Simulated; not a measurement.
## BaTiO3 (Pm-3m): G0W0 on DFT+U starts

Wanted: the sensitivity of G0W0 for BaTiO3 (Pm-3m) to the U on Ti d.

Program: an electronic-structure code. Level of theory: G0W0 on a series of starts, plane waves, PAW. Results are calculated unless marked as measured.

**What was measured.**

- Gap 3.28 eV: optical gap from first-derivative diffuse reflectance spectrum; UV-vis diffuse reflectance; powder (commercial cubic reference powder, crystallite size 31.8 nm) (“Influence of Rapid Heat Treatment on the Photocatalytic Activity and Stability of Barium Titanates Against a Broad Range of Pollutants”, 2024, pmc:11596716).

- Gap 3.2 eV: optical gap from first-derivative diffuse reflectance spectrum; UV-vis diffuse reflectance; powder (“Influence of Rapid Heat Treatment on the Photocatalytic Activity and Stability of Barium Titanates Against a Broad Range of Pollutants”, 2024, pmc:11596716).

## 1. The structure

Symmetry: Pm-3m, No. 221, cubic system. Conventional cell: a = 4.006 Å, b = 4.006 Å, c = 4.006 Å, α = 90.00°, β = 90.00°, γ = 90.00°. Ba has 12 O at 2.83 Å nearest. Nearest to Ti lie 6 O at 2.00 Å. Nearest to O lie 2 Ti at 2.00 Å and 4 Ba at 2.83 Å. Farther neighbours and most contacts between anions are not listed.

As a file:

```cif
data_structure
_symmetry_space_group_name_H-M 'Pm-3m'
_symmetry_Int_Tables_number 221
_cell_length_a 4.0060
_cell_length_b 4.0060
_cell_length_c 4.0060
_cell_angle_alpha 90.000
_cell_angle_beta 90.000
_cell_angle_gamma 90.000
_cell_volume 64.29
loop_
_atom_site_label
_atom_site_type_symbol
_atom_site_symmetry_multiplicity
_atom_site_Wyckoff_symbol
_atom_site_fract_x
_atom_site_fract_y
_atom_site_fract_z
_atom_site_occupancy
Ba1 Ba 1 b 0.50000 0.50000 0.50000 1
Ti1 Ti 1 a 0.00000 0.00000 0.00000 1
O1 O 3 d 0.50000 0.00000 0.00000 1
```

The cell and positions come from the Crystallography Open Database and are kept as given unless a step says otherwise. Spin-orbit coupling is left out unless a step names it.

## 2. Start PBE

Now the one-shot GW correction: screening in the RPA, then the self-energy of the levels asked for. This step takes PAW set soft_1 files.

This step: G0W0 on PBE, plane waves, PAW; PAW set soft_1.

input.yaml

```yaml
crystal:
  lattice:
    - [4.006, 0.0, 0.0]
    - [0.0, 4.006, 0.0]
    - [0.0, 0.0, 4.006]
  atoms:
    - { symbol: Ba, position: [0.5, 0.5, 0.5] }
    - { symbol: Ti, position: [0.0, 0.0, 0.0] }
    - { symbol: O, position: [0.5, 0.0, 0.0] }
    - { symbol: O, position: [0.0, 0.5, 0.0] }
    - { symbol: O, position: [0.0, 0.0, 0.5] }
kpoints:
  mp_grid: { grid: [4, 4, 4] }
hamiltonian:
  xc: pbe
  pseudopotentials: { kind: paw, paw: { folder: soft_1 } }
scf:
  occupations: { method: fixed }
gw:
  n_empty_bands: 268
  ecut_chi: 150.0
  qp_bands: [v2, c2]
  qp_kpoints: band_edges
  screening: { model: contour_deformation }
```

Run with:

```
> dft run input.yaml --threads 3 --pin off --max-ram 92160MiB --backend cuda --events-out ev --progress --plain --runs-dir out --devices 1 --max-vram 13GiB
```

Numbers of over 12 decimals in the logs are rounded to 6 here.

Log:

```text
GPUs: using 1 of 1 available (devices: 1).
Engine: dft, x86_64-unknown-linux-gnu
Pseudopotentials: kind: paw
Pseudopotential: Ba, paw, valence charge 10, recommended cutoff 420 eV (normal), soft_1/Ba.paw
Pseudopotential: Ti, paw, valence charge 12, recommended cutoff 420 eV (normal), soft_1/Ti.paw
Pseudopotential: O, paw, valence charge 6, recommended cutoff 420 eV (normal), soft_1/O.paw
Functional definition: PBE
  parameter kappa = 0.804
  parameter beta = 0.066725
  exchange = pbe_x(kappa = kappa, mu = beta*pi^2/3)
  correlation = pbe_c(beta = beta)
device memory: the entry about to start is reckoned to put 0.6 GiB on a device that reports 40.5 GiB free (of which the cap on the GPU budget leaves the run 13.0 GiB)
GPU FFT provider: cuFFT
GPU libraries: cuBLAS 13.8.2, cuFFT 12.4.0, cuSOLVER 12.3.4
Crystal: 5 atoms, lattice volume = 64.288 Å³
Basis set: ecut = 420 eV, 1237 PW (Γ)
Bands: 25, of which v1, the nominal top of the filled ones, is band 20 counted from 1 (19 counted from 0)
Symmetry: 48 space group operations
Space group: Pm-3m (ITA 221), of the structure as read, at distance tolerance 4.0e-5 Å
k-points: 10 of 64
Non-local potential: Ba, projectors of the file, l = 0: 3, l = 1: 2, l = 2: 2, l = 3: 2
Non-local potential: Ti, projectors of the file, l = 0: 3, l = 1: 2, l = 2: 3, l = 3: 1
Non-local potential: O, projectors of the file, l = 0: 2, l = 1: 2, l = 2: 1
PAW form: soft (Blöchl's): semilocal exchange-correlation on the pseudo side does not see the compensation charge
PAW one-centre angular grid: Ba, 194 points (default); XC on 64 Gauss nodes
PAW one-centre angular grid: Ti, 590 points (default); XC on 64 Gauss nodes
PAW one-centre angular grid: O, 110 points (default); XC on 64 Gauss nodes
Initial density: superposition of atomic densities (chi_scale 0.1, normalization cell, long waves kept (reshape's long-wave potential 0.00 eV rms))
Initial wavefunctions: pseudopotential atomic-orbital guess
GPU buffer pool allocated for 19683 grid points (all kernels)
GPU transforms: local potential and band sums: pruned to the plane-wave sphere, on 27×27×27
Functional: x = pbe(κ = 0.804, μ = 0.219515), c = pbe(β = 0.066725)
SCF iter   1: F=—  HF=-10160.049957 eV  |F-HF|=—  |Δ(HF+E_count)|=         —  Δρ=5.09e-2  dr2=2.06e0  ethr=3.10e-3  ⟨swp⟩=4.5  Hψ=957  notcnv=0  defer=17
preconditioner: auto → Resta (q_TF=auto, 2.521 Å⁻¹)  ε∞=5.8  [insulator: Δε(μ)=2.348 eV  Ē_g=11.561 eV  n_scr=18 (ndim 8)  ℏωp=25.4 eV  f_vac=0.000  ε∞_Penn≈5.8]
SCF iter   2: F=—  HF=-10159.753018 eV  |F-HF|=—  |Δ(HF+E_count)|=   2.97e-1  Δρ=2.44e-2  dr2=4.40e-1  ethr=3.10e-3  ⟨swp⟩=3.1  Hψ=526  notcnv=0  defer=11
SCF iter   3: F=—  HF=-10159.723390 eV  |F-HF|=—  |Δ(HF+E_count)|=   2.96e-2  Δρ=1.23e-2  dr2=1.18e-1  ethr=1.10e-3  ⟨swp⟩=2.0  Hψ=430  notcnv=0  defer=20
SCF iter   4: F=—  HF=-10159.719728 eV  |F-HF|=—  |Δ(HF+E_count)|=   3.66e-3  Δρ=8.62e-3  dr2=4.58e-2  ethr=2.96e-4  ⟨swp⟩=2.0  Hψ=416  notcnv=0  defer=21
SCF iter   5: F=—  HF=-10159.715141 eV  |F-HF|=—  |Δ(HF+E_count)|=   4.59e-3  Δρ=1.93e-3  dr2=2.14e-3  ethr=1.14e-4  ⟨swp⟩=2.0  Hψ=356  notcnv=0  defer=24
SCF iter   6: F=—  HF=-10159.715896 eV  |F-HF|=—  |Δ(HF+E_count)|=   7.55e-4  Δρ=3.59e-4  dr2=8.45e-5  ethr=5.34e-6  ⟨swp⟩=2.0  Hψ=373  notcnv=0  defer=25
SCF iter   7: F=—  HF=-10159.715938 eV  |F-HF|=—  |Δ(HF+E_count)|=   4.25e-5  Δρ=5.16e-5  dr2=1.58e-6  ethr=2.11e-7  ⟨swp⟩=2.4  Hψ=402  notcnv=0  defer=17
SCF iter   8: F=-10159.715939 eV  HF=-10159.715939 eV  |F-HF|=4.77e-8  |Δ(HF+E_count)|=   1.09e-6  Δρ=9.41e-6  dr2=7.39e-8  ethr=2.50e-10  ⟨swp⟩=6.9  Hψ=1171  notcnv=0
SCF 1 converged in 8 iterations: F = -10159.715939 eV  dr2 = 7.39e-8
[...]
device memory: the entry about to start is reckoned to put 0.7 GiB on a device that reports 40.3 GiB free (of which the cap on the GPU budget leaves the run 13.0 GiB)
NSCF: frozen V_eff on 10 k-points, pencils in batches of 32, up to order 100
[...]
device memory: the entry about to start is reckoned to put 4.0 GiB on a device that reports 40.4 GiB free (of which the cap on the GPU budget leaves the run 13.0 GiB)
NSCF: frozen V_eff on 10 k-points
G₀W₀ screening: q 1/10
[... further progress lines ...]
SCF converged after 8 iterations
Free energy (F): -10159.715939 eV
Harris-Foulkes:  -10159.715939 eV  (|F-HF|=4.77e-8)
Internal energy: -10159.715939 eV  (E = F + TS)
E sigma→0 (E₀):  -10159.715939 eV
Fermi energy:    10.237247 eV
--- Per-component energies (eV) ---
  E_band       = -143.029102
  E_kinetic    = 946.231083
  E_local      = -2175.783102  (includes V_loc(G=0)·N_el)
  E_nonlocal   = 307.128455
  E_hartree    = 836.196376
  E_xc         = -532.782574
  E_vxc        = -552.554998  (∫ρ·V_xc dr)
  E_paw        = -6722.302124  (= ΣΔE_a)
  E_vpaw       = -340.441592  (= ΣTr[D̂ρ^β])
  E_aug_tail   = 0.002149  (compensation charges beyond the density's cutoff)
  E_ewald      = -2818.406203
  E_smearing   = -0.000000  (= −TS)
  E_closure    = -0.000000  (closes the sum)
  Σ components = -10159.715939   (vs F -10159.715939, Δ=0.00e0)
--- Band table (eV; the first three rows and the last of 10) ---
  k-point 0: bands = [... 16 lower, 9.1355, 10.1341, 10.1341, 10.1341, 12.0283, 12.0283, 12.0283, 14.1698, ... 1 higher]
  k-point 1: bands = [... 16 lower, 8.7298, 9.0479, 9.8070, 9.8070, 12.0900, 12.9724, 12.9724, 14.1722, ... 1 higher]
  k-point 2: bands = [... 16 lower, 8.4306, 8.4306, 9.5693, 9.5693, 12.1541, 13.7397, 13.7397, 14.1745, ... 1 higher]
  k-point 9: bands = [... 16 lower, 7.8966, 10.2372, 10.2372, 10.2372, 14.4133, 14.4133, 14.4133, 17.0654, ... 1 higher]
--- G₀W₀: contour deformation, 7 samples at zero and on the imaginary axis and 1 off it, 64 q-points, 268 empty bands' worth ---
  eigenvalues of the whole cell's RPA ε∞ on this k-mesh (on a slab, of 1 + 4πα/V) = 7.0042, 7.0042, 7.0042; static W/v taken at q = 0 is 0.142770
  bands read: the sum over 288 bands ends inside a degenerate multiplet in 3 slots, whose members it reads at an even weight; the widest, k=0: bands 288 to 289 (counted from 1) at 1/2 each
  gw.qp_kpoints: band_edges: 9 of 10 stored k-points solved, in 1 pass; an edge of the gap read off the rows below is read off those points alone
    valence top: of the k-points left out ik 6 came nearest to being solved in a further pass, in band 20 (counted from 1, as in the quasiparticle table): it holds the edge there only if its correction is more favourable than any solved in that band by at least 0.582 eV; those differ by 0.056 eV
    conduction bottom: of the k-points left out ik 6 came nearest to being solved in a further pass, in band 21 (counted from 1, as in the quasiparticle table): it holds the edge there only if its correction is more favourable than any solved in that band by at least 1.385 eV; those differ by 0.048 eV
    ik  band        ε_KS         Σx   Σc(E_QP)       V_xc       Z   E_QP_lin       E_QP  E_QP is
     0    19     10.1341   -26.0321     4.4355   -21.2782  0.7166     9.8135     9.8158  root
     0    20     10.1341   -26.0321     4.4355   -21.2782  0.7166     9.8135     9.8158  root
     0    21     12.0283   -12.6294    -6.5995   -20.2840  0.7253    13.1108    13.0835  root
     0    22     12.0283   -12.6294    -6.5995   -20.2840  0.7253    13.1108    13.0835  root
     1    19      9.8070   -25.6946     4.3920   -20.9726  0.7139     9.4744     9.4770  root
     1    20      9.8070   -25.6946     4.3920   -20.9726  0.7139     9.4744     9.4770  root
     1    21     12.0900   -12.7517    -6.6936   -20.5201  0.7226    13.1936    13.1647  root
     1    22     12.9724   -14.1585    -6.5588   -21.7815  0.7022    14.0699    14.0365  root
     2    19      9.5693   -25.7420     4.5765   -20.8008  0.7118     9.2013     9.2046  root
     2    20      9.5693   -25.7420     4.5765   -20.8008  0.7118     9.2013     9.2046  root
     2    21     12.1541   -12.8869    -6.7950   -20.7773  0.7197    13.2804    13.2495  root
     2    22     13.7397   -14.7923    -7.1388   -23.0285  0.6771    14.8841    14.8371  root
     3    19      9.3283   -25.0672     4.1514   -20.5857  0.7120     8.9954     8.9982  root
     3    20      9.7879   -25.4639     4.6050   -20.5136  0.7051     9.4395     9.4426  root
[...]
8    22     14.0599   -14.7032    -7.4983   -23.2981  0.6689    15.2100    15.1565  root
     9    19     10.2372   -25.8486     4.7663   -20.7734  0.7054     9.9260     9.9283  root
     9    20     10.2372   -25.8486     4.7663   -20.7734  0.7054     9.9260     9.9283  root
     9    21     14.4133   -14.7030    -7.9036   -23.7019  0.6541    15.5642    15.5085  root
     9    22     14.4133   -14.7030    -7.9036   -23.7019  0.6541    15.5642    15.5085  root
```

It took 8.5 s on 1 × NVIDIA H100 80GB HBM3 (shared by 6 runs) with 3 threads of AMD EPYC 7R13 (Zen 3), shared host; peak memory 1.2 GiB.

The column dr2 measures how far the density is from self-consistency, as an energy; F and HF (Harris–Foulkes) agree once it is small.

This step gave:

* bands summed: 288
* RPA ε∞ on this mesh (eigenvalues): 7.004, 7.004, 7.004
* plane waves in the screening matrix: 257
* q-points in the mesh: 64
* G0W0 gap on the mesh: 3.155 eV
* k of the valence top: -0.5, -0.5, -0.5
* k of the conduction bottom: 0, 0, 0
* starting gap on the mesh: 1.791 eV
* Z at the valence top: 0.7054
* Z at the conduction bottom: 0.7253
* least direct G0W0 gap on the computed points: 3.268 eV

The gap on the mesh goes from 1.79 eV to 3.16 eV, a correction of +1.36 eV. Between the two edge states, bare exchange in place of the xc potential would open the gap by 12.73 eV, and correlation takes back 11.37 eV.

## 3. Start PBE+U(Ti-d,2)

A Hubbard term shifts the chosen shell in the start, and with it the screening and the orbitals.

This step: G0W0 on PBE+U, plane waves, PAW; PAW set soft_1.

Edit input.yaml of step 2 so:

```diff
@@ -15,2 +15,5 @@
   xc: pbe
+  hubbard:
+    projectors: ortho-atomic
+    sites: [{ species: Ti, l: d, u_eff: 2.0 }]
   pseudopotentials: { kind: paw, paw: { folder: soft_1 } }
```

Log:

```text
GPUs: using 1 of 1 available (devices: 1).
[...]
GPU FFT provider: cuFFT
GPU libraries: cuBLAS 13.8.2, cuFFT 12.4.0, cuSOLVER 12.3.4
Crystal: 5 atoms, lattice volume = 64.288 Å³
Basis set: ecut = 420 eV, 1237 PW (Γ)
Bands: 25, of which v1, the nominal top of the filled ones, is band 20 counted from 1 (19 counted from 0)
Symmetry: 48 space group operations
[...]
k-points: 10 of 64
[...]
GPU buffer pool allocated for 19683 grid points (all kernels)
[...]
SCF iter   1: F=—  HF=-10158.469719 eV  |F-HF|=—  |Δ(HF+E_count)|=         —  Δρ=5.56e-2  dr2=2.82e0  ethr=3.10e-3  ⟨swp⟩=4.5  Hψ=958  notcnv=0  defer=21
[...]
SCF iter   8: F=-10157.963077 eV  HF=-10157.963077 eV  |F-HF|=9.31e-8  |Δ(HF+E_count)|=   2.59e-6  Δρ=1.05e-5  dr2=8.74e-8  ethr=2.50e-10  ⟨swp⟩=6.9  Hψ=1116  notcnv=0
SCF 1 converged in 8 iterations: F = -10157.963077 eV  dr2 = 8.74e-8
[...]
Occupation matrices written to <dir>
[...]
0    19     10.1984   -26.0570     4.4414   -21.2508  0.7225     9.8309     9.8336  root
     0    20     10.1984   -26.0570     4.4414   -21.2508  0.7225     9.8309     9.8336  root
     0    21     12.3225   -12.5401    -6.5839   -19.7952  0.7262    13.0031    12.9937  root
     0    22     12.3225   -12.5401    -6.5839   -19.7952  0.7262    13.0031    12.9937  root
     1    19      9.8727   -25.7143     4.4018   -20.9232  0.7198     9.4802     9.4835  root
     1    20      9.8727   -25.7143     4.4018   -20.9232  0.7198     9.4802     9.4835  root
     1    21     12.3805   -12.6608    -6.6753   -20.0275  0.7235    13.0820    13.0718  root
     1    22     13.1975   -13.9714    -6.6034   -21.3472  0.7046    13.9850    13.9699  root
[...]
9    19     10.3238   -25.9095     4.7753   -20.7735  0.7121     9.9602     9.9631  root
     9    20     10.3238   -25.9095     4.7753   -20.7735  0.7121     9.9602     9.9631  root
     9    21     14.5461   -14.5624    -7.8428   -23.2990  0.6612    15.4720    15.4399  root
     9    22     14.5461   -14.5624    -7.8428   -23.2990  0.6612    15.4720    15.4399  root
[key lines of the parts left out:]
SCF converged after 8 iterations
Free energy (F): -10157.963077 eV
Fermi energy:    10.323849 eV
```

The job ended after 10 s (1 × NVIDIA H100 80GB HBM3 (shared by 6 runs) with 3 threads; peak memory 1.2 GiB).

This step gave:

- bands summed: 288
- RPA ε∞ on this mesh (eigenvalues): 6.535, 6.535, 6.535
- plane waves in the screening matrix: 257
- q-points in the mesh: 64
- G0W0 gap on the mesh: 3.031 eV
- k of the valence top: -0.5, -0.5, -0.5
- k of the conduction bottom: 0, 0, 0
- starting gap on the mesh: 1.999 eV
- Z at the valence top: 0.7121
- Z at the conduction bottom: 0.7262
- least direct G0W0 gap on the computed points: 3.160 eV

Against the run with 4×4×4 mesh, 268 empty bands, screening to 150 eV, PAW set soft_1 files on PBE, the gap moves by −0.12 eV, while the start moved by +0.21 eV.

(Part 1 of 2 ends here.)

[Paths, hosts, dates, memory and timing lines, banners, echoed tables and standing remarks are left out of the program output.]

[Logs are printed without paths, hosts, clocks, repeated set-up lines and the standing remarks that a program may print on its own settings, such as how far it seeks lower states.]

[Runs of the session that timed out or met a known fault of the program may be left out.]

[Cells called generated may have been cut or substituted from an entry of the Crystallography Open Database or the Materials Project.]

[Hosts, paths, dates, database ids (printed as entryN), source tags and the programs' standing remarks are cut or masked in the printed files.]
